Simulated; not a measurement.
## Charge state +1 of Rb_Zn in ZnS (F-43m)

Wanted: the geometry of Rb_Zn at charge +1 in ZnS (F-43m), and the states that it brings. We take a cell of 54 host atoms with 1 Zn taken out and 1 Rb put in.

Calculated with an electronic-structure code; plane-wave PAW DFT, r2SCAN; relaxation and single points of a defect supercell at fixed charge in a uniform background.

### Step 1. The starting structure

The cell holds 54 atoms: 26 Zn, 27 S and 1 Rb. Cell: a = 11.435 Å, b = 11.435 Å, c = 11.435 Å, α = 60.0°, β = 60.0°, γ = 60.0°. It derives from ZnS (space group F-43m). Nearest the centre at fractional (0.667, 0.333, 0.667): Rb47 at 0.00 Å, S22 at 2.33 Å, S40 at 2.33 Å, S24 at 2.33 Å, S28 at 2.33 Å, Zn43 at 3.81 Å, Zn35 at 3.81 Å, Zn11 at 3.81 Å. The cell carries charge +1.

Known beforehand: the electronic dielectric constant, 6.09, and the static one, 9.21, computed on the host (DFPT, PBEsol, on the r2SCAN cell), and a cell off the functional's own equilibrium shifts the ionic part.

The cell's shortest repeat is 11.4 Å.

### Step 2. Relaxation, r2SCAN

Each atom starts 0.05 Å or so off its site in a random direction: a symmetric start keeps its symmetry, and would miss off-centre moves and Jahn–Teller distortions. Forces are taken at one point at (¼, ¼, ¼). The cell holds 1 electron fewer than the neutral one, with a uniform background that keeps it neutral on the whole.

The input, qp1.relax/input.yaml:

```yaml
crystal:
  lattice:
    - [0.0, 8.08548368, 8.08548368]
    - [8.08548368, 0.0, 8.08548368]
    - [8.08548368, 8.08548368, 0.0]
  atoms:
    - { symbol: Zn, position: [0.0, 0.0, 0.0] }
    - { symbol: S, position: [0.25, 0.25, 0.25] }
    - { symbol: Zn, position: [0.0, 0.0, 0.33333333] }
    - { symbol: S, position: [0.25, 0.25, 0.58333333] }
    - { symbol: Zn, position: [0.0, 0.0, 0.66666667] }
    - { symbol: S, position: [0.25, 0.25, 0.91666667] }
    - { symbol: Zn, position: [0.0, 0.33333333, 0.0] }
    - { symbol: S, position: [0.25, 0.58333333, 0.25] }
    - { symbol: Zn, position: [0.0, 0.33333333, 0.33333333] }
    - { symbol: S, position: [0.25, 0.58333333, 0.58333333] }
    - { symbol: Zn, position: [0.0, 0.33333333, 0.66666667] }
    - { symbol: S, position: [0.25, 0.58333333, 0.91666667] }
    - { symbol: Zn, position: [0.0, 0.66666667, 0.0] }
    - { symbol: S, position: [0.25, 0.91666667, 0.25] }
    - { symbol: Zn, position: [0.0, 0.66666667, 0.33333333] }
    - { symbol: S, position: [0.25, 0.91666667, 0.58333333] }
    - { symbol: Zn, position: [0.0, 0.66666667, 0.66666667] }
    - { symbol: S, position: [0.25, 0.91666667, 0.91666667] }
    - { symbol: Zn, position: [0.33333333, 0.0, 0.0] }
    - { symbol: S, position: [0.58333333, 0.25, 0.25] }
    - { symbol: Zn, position: [0.33333333, 0.0, 0.33333333] }
    - { symbol: S, position: [0.58333333, 0.25, 0.58333333] }
    - { symbol: Zn, position: [0.33333333, 0.0, 0.66666667] }
    - { symbol: S, position: [0.58333333, 0.25, 0.91666667] }
    - { symbol: Zn, position: [0.33333333, 0.33333333, 0.0] }
    - { symbol: S, position: [0.58333333, 0.58333333, 0.25] }
    - { symbol: Zn, position: [0.33333333, 0.33333333, 0.33333333] }
    - { symbol: S, position: [0.58333333, 0.58333333, 0.58333333] }
    - { symbol: Zn, position: [0.33333333, 0.33333333, 0.66666667] }
    - { symbol: S, position: [0.58333333, 0.58333333, 0.91666667] }
    - { symbol: Zn, position: [0.33333333, 0.66666667, 0.0] }
    - { symbol: S, position: [0.58333333, 0.91666667, 0.25] }
    - { symbol: Zn, position: [0.33333333, 0.66666667, 0.33333333] }
    - { symbol: S, position: [0.58333333, 0.91666667, 0.58333333] }
    - { symbol: Zn, position: [0.33333333, 0.66666667, 0.66666667] }
    - { symbol: S, position: [0.58333333, 0.91666667, 0.91666667] }
    - { symbol: Zn, position: [0.66666667, 0.0, 0.0] }
    - { symbol: S, position: [0.91666667, 0.25, 0.25] }
    - { symbol: Zn, position: [0.66666667, 0.0, 0.33333333] }
    - { symbol: S, position: [0.91666667, 0.25, 0.58333333] }
    - { symbol: Zn, position: [0.66666667, 0.0, 0.66666667] }
    - { symbol: S, position: [0.91666667, 0.25, 0.91666667] }
    - { symbol: Zn, position: [0.66666667, 0.33333333, 0.0] }
    - { symbol: S, position: [0.91666667, 0.58333333, 0.25] }
    - { symbol: Zn, position: [0.66666667, 0.33333333, 0.33333333] }
    - { symbol: S, position: [0.91666667, 0.58333333, 0.58333333] }
    - { symbol: Rb, position: [0.66666667, 0.33333333, 0.66666667] }
    - { symbol: S, position: [0.91666667, 0.58333333, 0.91666667] }
    - { symbol: Zn, position: [0.66666667, 0.66666667, 0.0] }
    - { symbol: S, position: [0.91666667, 0.91666667, 0.25] }
    - { symbol: Zn, position: [0.66666667, 0.66666667, 0.33333333] }
    - { symbol: S, position: [0.91666667, 0.91666667, 0.58333333] }
    - { symbol: Zn, position: [0.66666667, 0.66666667, 0.66666667] }
    - { symbol: S, position: [0.91666667, 0.91666667, 0.91666667] }
  host:
    repeats: [3, 3, 3]
    atoms:
      - { symbol: Zn, position: [0.0, 0.0, 0.0] }
      - { symbol: S, position: [0.75, 0.75, 0.75] }
total_charge: 1
basis:
  ecutwfc: 500
  xc_grid: 2
hamiltonian:
  xc: r2scan
  pseudopotentials: { kind: paw, paw: { folder: soft_1 } }
kpoints:
  mp_grid: { grid: [1, 1, 1], shift: [0.25, 0.25, 0.25] }
scf:
  occupations: { method: fixed }
  max_iter: 100
output:
  forces: true
  charged_corrections:
    epsilon: 6.09
    static_epsilon: 9.21
    defect_position: [0.666667, 0.333333, 0.666667]
relax:
  f_tol: 0.02
  max_steps: 80
  random_displacement: { amplitude: 0.05, seed: 7593 }
checkpoint:
  write: "../qp1.relax.run"
  compress: false
  write_wavefunctions: true
  write_every: 100000
```

Command:

```bash
dft run input.yaml --threads 4 --pin off --max-ram 15073MiB --backend cpu --events-out ev --progress --plain --runs-dir out
```

Numbers of over 12 decimals in the logs are rounded to 6 here.

What it wrote:

```text
[... repeated set-up lines and file paths are left out, and long positions are rounded to six places ...]
Engine: dft, aarch64-unknown-linux-gnu
Pseudopotentials: kind: paw
Pseudopotential: Zn, paw, valence charge 12, recommended cutoff 500 eV (meta_gga), soft_1/Zn.paw
Pseudopotential: S, paw, valence charge 6, recommended cutoff 500 eV (meta_gga), soft_1/S.paw
Pseudopotential: Rb, paw, valence charge 9, recommended cutoff 500 eV (meta_gga), soft_1/Rb.paw
Functional definition: r2SCAN
  parameter k0 = 0.174
  parameter k1 = 0.065
  parameter a1 = 4.9479
  exchange = r2scan_x(k0 = k0, k1 = k1, a1 = a1)
  correlation = r2scan_c
Crystal: 54 atoms, lattice volume = 1057.178 Å³
Basis set: ecut = 500 eV, 26813 PW (Γ), exchange–correlation on 180×180×180 points (8 copies of the dense FFT grid, shifted against one another)
Bands: 295, of which v1, the nominal top of the filled ones, is band 241 counted from 1 (240 counted from 0)
Symmetry: 1 space group operations
k-points: 1
Non-local potential: Zn, projectors of the file, l = 0: 2, l = 1: 2, l = 2: 3, l = 3: 1
Non-local potential: S, projectors of the file, l = 0: 2, l = 1: 2, l = 2: 1
Non-local potential: Rb, projectors of the file, l = 0: 3, l = 1: 2, l = 2: 2
PAW form: soft (Blöchl's): semilocal exchange-correlation on the pseudo side does not see the compensation charge
PAW frozen core: Zn, regenerated for the run's functional (the file was generated under x = pbe(κ = 0.804, μ = 0.219515), c = pbe(β = 0.066725))
PAW frozen core: S, regenerated for the run's functional (the file was generated under x = pbe(κ = 0.804, μ = 0.219515), c = pbe(β = 0.066725))
PAW frozen core: Rb, regenerated for the run's functional (the file was generated under x = pbe(κ = 0.804, μ = 0.219515), c = pbe(β = 0.066725))
PAW one-centre angular grid: Zn, 590 points (default); XC on 160 Gauss nodes
PAW one-centre angular grid: S, 302 points (default); XC on 160 Gauss nodes
PAW one-centre angular grid: Rb, 302 points (default); XC on 160 Gauss nodes
Initial density: superposition of atomic densities (chi_scale 0.1, normalization cell, long waves kept (reshape's long-wave potential 0.07 eV rms))
Initial wavefunctions: pseudopotential atomic-orbital guess
Functional: x = r2scan, c = r2scan; τ floored in thin density (d = 2e-4 eV/Å³)
SCF iter   1: F=—  HF=-114255.130047 eV  |F-HF|=—  |Δ(HF+E_count)|=         —  Δρ=6.04e-2  dr2=3.51e1  dr2_τ=6.65e-1  ethr=3.10e-3  ⟨swp⟩=5.0  Hψ=1081  notcnv=0  defer=51
preconditioner: auto → Resta (q_TF=auto, 2.394 Å⁻¹)  ε∞=5.4  [insulator: Δε(μ)=0.028 eV  Ē_g=11.946 eV  n_scr=258 (ndim 8)  ℏωp=25.0 eV  f_vac=0.000  ε∞_Penn≈5.4]
SCF iter   2: F=—  HF=-114249.212912 eV  |F-HF|=—  |Δ(HF+E_count)|=    5.92e0  Δρ=2.01e-2  dr2=4.71e0  dr2_τ=1.78e-1  ethr=3.10e-3  ⟨swp⟩=3.0  Hψ=540  notcnv=0  defer=52
[...]
Step failed. What follows is not a result of the run: it is the report of the last solve that finished, which converged after 21 SCF iterations.
Free energy (F): -114254.764740 eV
Harris-Foulkes:  -114254.764795 eV  (|F-HF|=5.52e-5)
Internal energy: -114254.764740 eV  (E = F + TS)
E sigma→0 (E₀):  -114254.764740 eV
Fermi energy:    5.729179 eV
--- Per-component energies (eV) ---
  E_band       = -60.275242
  E_kinetic    = 6847.504653
  E_local      = -59838.349864  (includes V_loc(G=0)·N_el)
  E_nonlocal   = 22592.754099
  E_hartree    = 22839.546547
  E_xc         = -4202.924489
  E_vxc        = -3880.721950  (∫ρ·V_xc dr)
  E_paw        = -69118.109503  (= ΣΔE_a)
  E_vpaw       = -11649.333325  (= ΣTr[D̂ρ^β])
  E_aug_tail   = 0.001797  (compensation charges beyond the density's cutoff)
  E_vtau       = 188.795141  (kinetic-family band-sum trace: ∫τ·v_τ [+ j·A + Jᵃ·Aᵃ] dr)
  E_ewald      = -33367.329311
  E_core_change = -7.858668  (= ΣΔE_core)
  E_smearing   = -0.000000  (= −TS)
  E_closure    = 0.000000  (closes the sum)
  E_deformation_potential = 12.150061  (in the stress; not in F)
  Σ components = -114254.764740   (vs F -114254.764740, Δ=0.00e0)
--- Forces (eV/Å), atoms counted from 1 ---
  atom   1  Zn     0.05960298     0.06996688     0.04604219
  atom   2  S     -0.17843330    -0.06518727    -0.14546581
  [... 8 atoms left out ...]
  atom  11  Zn    -0.10912993    -0.13700091     0.02264528
  [... 10 atoms left out ...]
  atom  22  S     -1.00086826    -0.93364465    -1.04749688
  [... 1 atom left out ...]
  atom  24  S      0.95044393     0.81576296    -0.92091223
  atom  25  Zn     0.07254292     0.29543164    -0.13576419
  [... 2 atoms left out ...]
  atom  28  S      1.09512630    -1.39733114     1.21459580
  [... 6 atoms left out ...]
  atom  35  Zn     0.09973265    -0.06730763    -0.04666390
  [... 4 atoms left out ...]
  atom  40  S     -0.79514545     1.06794147     0.94546881
  [... 2 atoms left out ...]
  atom  43  Zn     0.05486811    -0.02079898    -0.17783621
  [... 3 atoms left out ...]
  atom  47  Rb     0.24056592     0.14498161     0.08737113
  [... 5 atoms left out ...]
  atom  53  Zn     0.14252206    -0.08178747     0.04033175
  [... 1 atom left out ...]
  max |Σ_I F_I| component: 3.60e-3 eV/Å
--- Charged-cell corrections in eV (Makov–Payne, q = +1.000 e, ε = 9.210) ---
  F (periodic)     = -114254.764740  (uncorrected; the corrections below are reported, never added to it)
  E_corr1          = +0.221642  (monopole, q²α_M/2εL)
  F Makov-Payne    = -114254.543097  (F + E_corr1; no measured alignment; for a localised charge, not one spread in a band: unchecked)
  no potential alignment in this run, which stands beside a crystal: run the host's input off dft write-host-input, and read the two finished runs by dft place-levels (neither reads a slab, a wire or a sheet, whose cell leaves a vacuum)
--- Band table (eV) ---
  k-point 0: bands = ["-20.0256", "-8.0018", "-7.6417", "-7.5412", [... 287 left out ...] "13.3583", "13.3871", "13.7383", "13.8439"]
End of that report.
Error: did not converge after 100 iterations: dr2 = 2.94e-1 (threshold 1.00e-4), under the density mixer `msr1`, which `scf.mixing.algorithm: auto` chose by the deck's other keys (type `scf.mixing.algorithm: msr1` to keep it); [...]
```

Run time: 5.2 min. Hardware: 4 threads of Arm Neoverse V1, shared host; peak memory 2.6 GiB.

The run stopped without converging, so none of its numbers is a property of the system.

The program's message: “Error: did not converge after 100 iterations: dr2 = 2.94e-1 (threshold 1.00e-4), under the density mixer `msr1`, which `scf.mixing.algorithm: auto` chose by the deck's other keys (type `scf.mixing.alg …”

(Part 1 of 3 ends here.)

[Logs are printed without paths, hosts, clocks, repeated set-up lines and the standing remarks that a program may print on its own settings, such as how far it seeks lower states.]

[Hosts, paths, dates, database ids (printed as entryN), source tags and the programs' standing remarks are cut or masked in the printed files.]

[A defect's name tells the site on which it was built; relaxed atoms can leave that site.]

[For some hosts the program warned that the k-mesh of the response run may be too coarse for force constants and the static dielectric constant; such warnings are not shown here.]
